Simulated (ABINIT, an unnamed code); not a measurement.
In doubt: a PseudoDojo file used here is known to give poor structures and forces (ABINIT), which bears on pressures, cells, forces and phonons; one-shot GW on d or f shells is unsure (unnamed code), so the values of those runs are not to be relied on.

Two runs on CuI (Marshite).

The database entry behind the starting cell differs from later determinations by our own check (about 0.15 % long (mineral sample)), so it need not match the best structure at ambient conditions.

```xyz
2
Lattice="0.0000 3.0315 3.0315 3.0315 0.0000 3.0315 3.0315 3.0315 0.0000" Properties=species:S:1:pos:R:3 pbc="T T T"
Cu    1.5157    1.5157    1.5157
I     0.0000    0.0000    0.0000
```

The cell and positions come from the Crystallography Open Database and are kept as given unless a step says otherwise. Spin-orbit coupling is left out unless a run names it.

The first (ABINIT, G0W0 on PBE, norm-conserving files, 4×4×4 mesh, 425 bands, screening to 283 eV, Godby-Needs plasmon pole) moved the gap on the mesh from 1.09 eV to 1.57 eV.

Question: What gap does the second give (unnamed code, G0W0 on PBE, PAW, 4×4×4 mesh, 430 bands, screening to 283 eV, contour deformation)?

1.88 eV, that is +0.31 eV from the first. The starting gaps already differ by +0.03 eV, and the corrections by +0.29 eV.

In the G0W0 run levels were corrected at 1 k point alone, so a gap called «on the mesh» is the least over those, and an edge elsewhere would be missed.

A d shell, filled or nearly so, lies near the gap. One-shot GW converges very slowly in bands there, not always from below, and on a semilocal start the gap tends to come out low; starts rich in exact exchange can overshoot instead.

Wall times in the study that this comes from, which may hold more runs than are used here (PBE, CuI, 2 atoms), on shared hosts:

| program | run | k-mesh | cutoff | bands | empty bands | screening cutoff | frequencies | hardware | wall time |
| --- | --- | --- | --- | --- | --- | --- | --- | --- | --- |
| unnamed code | G0W0 | 4×4×4 | 420 eV | – | 412 | 283 eV | contour deformation | 8 threads of Arm Neoverse V1 | 1.8 min |

Each time is that of one step. Some steps read the files of earlier runs, which need not all be listed here.

[Paths, hosts, dates, memory and timing lines, banners, echoed tables and standing remarks are left out of the program output.]

[Logs are printed without paths, hosts, clocks, repeated set-up lines and the standing remarks that a program may print on its own settings, such as how far it seeks lower states.]

[Runs of the session that timed out or met a known fault of the program may be left out.]

[Hosts, paths, dates, database ids (printed as entryN), source tags and the programs' standing remarks are cut or masked in the printed files.]

[G0W0 gaps are taken among the corrected bands and points alone; a level outside them can change the order at an edge.]

[Where the unnamed code stands beside ABINIT at settings called matched, ABINIT's density can come from a denser mesh and the files from another edition; pairs whose starting gaps differed by over 0.03 eV were left out, so agreement reads better than it is.]
